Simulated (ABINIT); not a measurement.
**BeSe (F-43m): least direct gap against volume**

The cell of BeSe (F-43m) is scaled evenly and the response computed anew at each volume, on one mesh.

Cell: a, b, c = 3.585, 3.585, 3.585 Å (primitive vectors), 2 atoms.

Method: ABINIT 10.8.3, PBE, independent particles, k-mesh 11×11×11, Lorentzian half width 0.04 eV.

Launch of the response step: `optic optic.abi`. The series took 4.7 min in all, its band step included, on 4 threads of Intel(R) Xeon(R) Processor @ 2.70GHz, on a shared host.

```
V/V₀  V (Å³, primitive cell)  least direct gap (eV)
0.94                   30.63                  5.002
0.97                   31.60                      ?
1.00                   32.58                  4.697
1.03                   33.56                  4.473
1.06                   34.54                  4.261
```

For small changes the quantity should be close to linear in ln V.

Working, on the rows shown:

| x = ln(V/V₀) | y = least direct gap |
| --- | --- |
| -0.0618754 | 5.002 |
| 0 | 4.697 |
| 0.0295588 | 4.473 |
| 0.0582689 | 4.261 |

Means: x̄ = 0.0064881, ȳ = 4.6082. Σ(x − x̄)(y − ȳ) = -0.0486, Σ(x − x̄)² = 0.007929. Slope = -0.0486 / 0.007929 = -6.129; intercept = ȳ − slope · x̄ = 4.648. The line misses the rows shown by at most 0.049 eV.

Fill in the last column of the withheld row.

At x = -0.030459 the line gives y = 4.8347 eV. The run gave 4.934 eV, so the interpolation is off by 0.099 eV, 13 % of the range in the table.

Between the rows on either side of x = 0 the slope is (4.473 − 4.934) / (0.029559 − (-0.030459)) = -7.681. That is a volume deformation potential of -7.7 eV: the least direct gap on this mesh widens by 77 meV for each per cent of compression. The slopes between neighbouring rows jump (-2.2, -7.8, -7.6, -7.4), which marks a change of the band edge or numerical noise, so this slope is rough. The cell comes from an older database entry, whose edges can be off by a per cent or so. PBE gaps are as a rule too small. Spin-orbit coupling is left out.

[Logs are printed without paths, hosts, clocks, repeated set-up lines and the standing remarks that a program may print on its own settings, such as how far it seeks lower states.]
